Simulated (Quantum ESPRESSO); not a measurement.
## Magnetic state of Nd2O3 from several starts

Aim: find out which collinear order of Nd2O3 costs least.

Program: Quantum ESPRESSO 7.5. Level of theory: PBE with U = 3.6 eV on Nd f (atomic projectors); plane waves with SSSP 1.3 efficiency PBE potentials, no spin-orbit coupling. Results are calculated unless marked as measured.

### Step 1. The starting structure

It takes space group P-3m1 (No. 164, trigonal). Conventional cell: a = 3.847 Å, b = 3.847 Å, c = 6.020 Å, α = 90.00°, β = 90.00°, γ = 120.00°. Nd has 7 O at 2.31 to 2.68 Å nearest. Nearest to O lie 4 Nd at 2.31 to 2.39 Å. Nearest to O lie 6 Nd at 2.68 Å. Farther neighbours and most contacts between anions are not listed.

The cell comes from Materials Project 2023-11-01, a database of computed structures, and need not be the stable phase.

### Step 2. Start 1: ferro ++

The signs are those of the starting moments on the seeded atoms, the atoms that are given a moment.

Contents of pw.in:

```
&CONTROL
  calculation = 'scf'
  prefix = 'pwscf'
  outdir = './tmp'
  pseudo_dir = './pseudo'
  disk_io = 'nowf'
/
&SYSTEM
  ibrav = 0
  nat = 5
  ntyp = 2
  ecutwfc = 55
  ecutrho = 440
  nbnd = 35
  occupations = 'smearing'
  smearing = 'fd'
  degauss = 0.00734986
  nspin = 2
  starting_magnetization(1) = 0.2143
  starting_magnetization(2) = 0
/
&ELECTRONS
  conv_thr = 1d-08
  electron_maxstep = 150
  mixing_beta = 0.3
/
ATOMIC_SPECIES
Nd    144.2420 Nd.paw.z_14.atompaw.wentzcovitch.v1.2.upf
O      15.9990 O.pbe-n-kjpaw_psl.0.1.UPF
CELL_PARAMETERS bohr
   7.2700831529    0.0000000000    0.0000000000
  -3.6350415766    6.2960766980    0.0000000000
   0.0000000000    0.0000000000   11.3769363192
ATOMIC_POSITIONS crystal
Nd      0.6666666700    0.3333333300    0.7521399400
Nd      0.3333333300    0.6666666700    0.2478600600
O       0.6666666700    0.3333333300    0.3548371600
O       0.3333333300    0.6666666700    0.6451628400
O       0.0000000000    0.0000000000    0.0000000000
K_POINTS automatic
6 6 6 0 0 0
HUBBARD {atomic}
U Nd-4f 3.6000
```

Started as:

```console
OMP_NUM_THREADS=1 mpirun -n 4 pw.x -nk 4 -in pw.in > pw.out
```

What it wrote:

```text
Program PWSCF v.7.5 starts

     file Nd.paw.z_14.atompaw.wentzcovitch.v1.2.upf: wavefunction(s)  6S 0P 5D 0D 0F renormalized
     file O.pbe-n-kjpaw_psl.0.1.UPF: wavefunction(s)  2P renormalized
     Message from routine setup:
     using ibrav=0 with symmetry is DISCOURAGED, use correct ibrav instead

     K-points division:     npool     =       4
     Subspace diagonalization in iterative solution of the eigenvalue problem:

     G-vector sticks info
     --------------------
     sticks:   dense  smooth     PW     G-vecs:    dense   smooth      PW
     Sum        1615     805    241                81177    28721    4661

     Using Slab Decomposition

     bravais-lattice index     =            0
     lattice parameter (alat)  =       7.2701  a.u.
     unit-cell volume          =     520.7565 (a.u.)^3
     number of atoms/cell      =            5
     number of atomic types    =            2
     number of electrons       =        46.00
     number of Kohn-Sham states=           35
     kinetic-energy cutoff     =      55.0000  Ry
     charge density cutoff     =     440.0000  Ry
     scf convergence threshold =      1.0E-08
     mixing beta               =       0.3000
     number of iterations used =            8  plain     mixing
     Exchange-correlation= SLA  PW   PBX  PBC
                           (   1   4   3   4   0   0   0)
     Hubbard projectors: atomic
     Hubbard parameters of DFT+U (Dudarev formulation) in eV:
     U(Nd-4f) =  3.6000

     Internal variables: lda_plus_u =T, lda_plus_u_kind = 0

     Internal variables: orbital_resolved =F, hub_pot_fix =F, apply_U = F

     celldm(1)=   7.270083  celldm(2)=   0.000000  celldm(3)=   0.000000
     celldm(4)=   0.000000  celldm(5)=   0.000000  celldm(6)=   0.000000

     crystal axes: (cart. coord. in units of alat)
               a(1) = (   1.000000   0.000000   0.000000 )
               a(2) = (  -0.500000   0.866025   0.000000 )
               a(3) = (   0.000000   0.000000   1.564898 )

     reciprocal axes: (cart. coord. in units 2 pi/alat)
               b(1) = (  1.000000  0.577350 -0.000000 )
               b(2) = (  0.000000  1.154701  0.000000 )
               b(3) = (  0.000000 -0.000000  0.639019 )

     PseudoPot. # 1 for Nd read from file:
     Nd.paw.z_14.atompaw.wentzcovitch.v1.2.upf
     Pseudo is Projector augmented-wave + core cor, Zval = 14.0
     Generated using ATOMPAW code
     Shape of augmentation charge: BESSEL
     Using radial grid of 1105 points,  8 beta functions with:
                l(1) =   0
                l(2) =   0
                l(3) =   1
                l(4) =   1
                l(5) =   2
                l(6) =   2
                l(7) =   3
                l(8) =   3
     Q(r) pseudized with 0 coefficients

     PseudoPot. # 2 for O  read from file:
     O.pbe-n-kjpaw_psl.0.1.UPF
     Pseudo is Projector augmented-wave + core cor, Zval =  6.0
     Generated using "atomic" code by A. Dal Corso  v.5.0.99 svn rev. 10869
     Shape of augmentation charge: BESSEL
     Using radial grid of 1095 points,  4 beta functions with:
                l(1) =   0
                l(2) =   0
                l(3) =   1
                l(4) =   1
     Q(r) pseudized with 0 coefficients

     atomic species   valence    mass     pseudopotential
     Nd               14.00   144.24200     Nd( 1.00)
     O                 6.00    15.99900     O ( 1.00)

     Starting magnetic structure
     atomic species   magnetization
     Nd              0.214
     O               0.000

     12 Sym. Ops., with inversion, found

   Cartesian axes

     site n.     atom                  positions (alat units)
         1        Nd     tau(   1) = (   0.5000000   0.2886751   1.1770221  )
         2        Nd     tau(   2) = (  -0.0000000   0.5773503   0.3878756  )
         3        O      tau(   3) = (   0.5000000   0.2886751   0.5552839  )
         4        O      tau(   4) = (  -0.0000000   0.5773503   1.0096138  )
         5        O      tau(   5) = (   0.0000000   0.0000000   0.0000000  )

     number of k points=    34  Fermi-Dirac smearing, width (Ry)=  0.0073
                       cart. coord. in units 2pi/alat
        k(    1) = (   0.0000000   0.0000000   0.0000000), wk =   0.0046296
        k(    2) = (   0.0000000   0.0000000   0.1065032), wk =   0.0092593
        k(    3) = (   0.0000000   0.0000000   0.2130065), wk =   0.0092593
        k(    4) = (   0.0000000   0.0000000  -0.3195097), wk =   0.0046296
        k(    5) = (   0.0000000   0.1924501   0.0000000), wk =   0.0277778
        [... 29 further k-points ...]

     Dense  grid:    81177 G-vectors     FFT dimensions: (  50,  50,  75)

     Smooth grid:    28721 G-vectors     FFT dimensions: (  36,  36,  54)

     Generating pointlists ...
     new r_m :   0.2480 (alat units)  1.8027 (a.u.) for type    1
     new r_m :   0.2480 (alat units)  1.8027 (a.u.) for type    2

     Initial potential from superposition of free atoms

     starting charge      45.9876, renormalised to      46.0000

     STARTING HUBBARD OCCUPATIONS:

     =================== HUBBARD OCCUPATIONS ===================
     ------------------------ ATOM    1 ------------------------
     Tr[ns(  1)] (up, down, total) =   3.00000  0.00000  3.00000
     Atomic magnetic moment for atom   1 =   3.00000
     [... lines left out ...]
     ------------------------ ATOM    2 ------------------------
     Tr[ns(  2)] (up, down, total) =   3.00000  0.00000  3.00000
     Atomic magnetic moment for atom   2 =   3.00000
     [... lines left out ...]
     Number of occupied Hubbard levels =    6.0000

     Atomic wfc used for Hubbard projectors are NOT orthogonalized

     Starting wfcs are   76 randomized atomic wfcs
     Checking if some PAW data can be deallocated...

     Self-consistent Calculation

     iteration #  1     ecut=    55.00 Ry     beta= 0.30
     Davidson diagonalization with overlap
     ethr =  1.00E-02,  avg # of iterations =  1.9

     =================== HUBBARD OCCUPATIONS ===================
     ------------------------ ATOM    1 ------------------------
     Tr[ns(  1)] (up, down, total) =   3.02883  0.07250  3.10133
     Atomic magnetic moment for atom   1 =   2.95633
     [... lines left out ...]
     ------------------------ ATOM    2 ------------------------
     Tr[ns(  2)] (up, down, total) =   3.02883  0.07250  3.10133
     Atomic magnetic moment for atom   2 =   2.95633
     [... lines left out ...]
     Number of occupied Hubbard levels =    6.2027

     total energy              =   -1199.57912104 Ry
     estimated scf accuracy    <       1.80058475 Ry

     total magnetization       =     6.00 Bohr mag/cell
     absolute magnetization    =     6.30 Bohr mag/cell

     iteration #  2     ecut=    55.00 Ry     beta= 0.30
     Davidson diagonalization with overlap
     ethr =  3.91E-03,  avg # of iterations =  2.0

     total energy              =   -1199.98157333 Ry
     estimated scf accuracy    <       0.34538846 Ry

     total magnetization       =     6.00 Bohr mag/cell
     absolute magnetization    =     7.19 Bohr mag/cell

     iteration #  3     ecut=    55.00 Ry     beta= 0.30
     Davidson diagonalization with overlap
     ethr =  7.51E-04,  avg # of iterations =  1.6

     total energy              =   -1200.08274435 Ry
     estimated scf accuracy    <       0.17744146 Ry

     total magnetization       =     6.00 Bohr mag/cell
     absolute magnetization    =     6.66 Bohr mag/cell

     [... further iterations left out ...]

     iteration # 42     ecut=    55.00 Ry     beta= 0.30
     Davidson diagonalization with overlap
     ethr =  5.82E-10,  avg # of iterations =  4.3

     total energy              =   -1200.27874035 Ry
     estimated scf accuracy    <       0.00000027 Ry

     total magnetization       =     6.00 Bohr mag/cell
     absolute magnetization    =     6.37 Bohr mag/cell

     iteration # 43     ecut=    55.00 Ry     beta= 0.30
     Davidson diagonalization with overlap
     ethr =  5.82E-10,  avg # of iterations =  2.2

     total energy              =   -1200.27874057 Ry
     estimated scf accuracy    <       0.00000004 Ry

     total magnetization       =     6.00 Bohr mag/cell
     absolute magnetization    =     6.37 Bohr mag/cell

     iteration # 44     ecut=    55.00 Ry     beta= 0.30
     Davidson diagonalization with overlap
     ethr =  7.90E-11,  avg # of iterations =  4.6

     total energy              =   -1200.27874060 Ry
     estimated scf accuracy    <       0.00000002 Ry

     total magnetization       =     6.00 Bohr mag/cell
     absolute magnetization    =     6.37 Bohr mag/cell

     iteration # 45     ecut=    55.00 Ry     beta= 0.30
     Davidson diagonalization with overlap
     ethr =  3.55E-11,  avg # of iterations =  4.6

     Magnetic moment per site  (integrated on atomic sphere of radius R)
     atom   1 (R=0.248)  charge=  9.3894  magn=  2.8967
     atom   2 (R=0.248)  charge=  9.3894  magn=  2.8967
     atom   3 (R=0.248)  charge=  6.1866  magn= -0.0562
     atom   4 (R=0.248)  charge=  6.1866  magn= -0.0562
     atom   5 (R=0.248)  charge=  6.0134  magn= -0.0652

     End of self-consistent calculation

     =================== HUBBARD OCCUPATIONS ===================
     ------------------------ ATOM    1 ------------------------
     Tr[ns(  1)] (up, down, total) =   3.15480  0.11748  3.27227
     Atomic magnetic moment for atom   1 =   3.03732
     [... lines left out ...]
     ------------------------ ATOM    2 ------------------------
     Tr[ns(  2)] (up, down, total) =   3.15480  0.11748  3.27227
     Atomic magnetic moment for atom   2 =   3.03732
     [... lines left out ...]
     Number of occupied Hubbard levels =    6.5445

     [... lines left out ...]
     the Fermi energy is    12.1347 ev

!    total energy              =   -1200.27874069 Ry
     total all-electron energy =     -1526.819418 Ry
     estimated scf accuracy    <          5.0E-09 Ry
     smearing contrib. (-TS)   =      -0.01730081 Ry
     internal energy E=F+TS    =   -1200.26143988 Ry

     The total energy is F=E-TS. E is the sum of the following terms:
     one-electron contribution =     -49.67335822 Ry
     hartree contribution      =      65.02827092 Ry
     xc contribution           =     -50.87623557 Ry
     ewald contribution        =    -276.93813444 Ry
     Hubbard energy            =       0.18823983 Ry
     one-center paw contrib.   =    -887.99022242 Ry

     total magnetization       =     6.00 Bohr mag/cell
     absolute magnetization    =     6.37 Bohr mag/cell

     convergence has been achieved in  45 iterations

=------------------------------------------------------------------------------=
   JOB DONE.
=------------------------------------------------------------------------------=
```

It took 4.4 min on 4 MPI ranks of Intel Xeon Platinum 8375C at 2.90GHz (Ice Lake), shared host; peak memory 1.4 GiB.

Spin moment in the atom's sphere by atom:

| atom | spin moment in the atom's sphere (μB) |
| --- | --- |
| Nd1 | 2.90 |
| Nd2 | 2.90 |
| O3 | -0.06 |
| O4 | -0.06 |
| O5 | -0.07 |

Numbers from this step:

```
smearing term TS       : 0.2354 eV
magnetization          : 6 μB
absolute magnetization : 6.37 μB
final state            : ferromagnetic
```

[end of part 1 of 2]

[Logs and program files are shortened in this print: banners, set-up blocks, solver, clock and traceback lines can be left out without a mark of their own.]

[Logs are printed without paths, hosts, clocks, repeated set-up lines and the standing remarks that a program may print on its own settings, such as how far it seeks lower states.]

[Hosts, paths, dates, database ids (printed as entryN), source tags and the programs' standing remarks are cut or masked in the printed files.]

[Where a cell is said to come from a database of computed structures, the database is the Materials Project.]
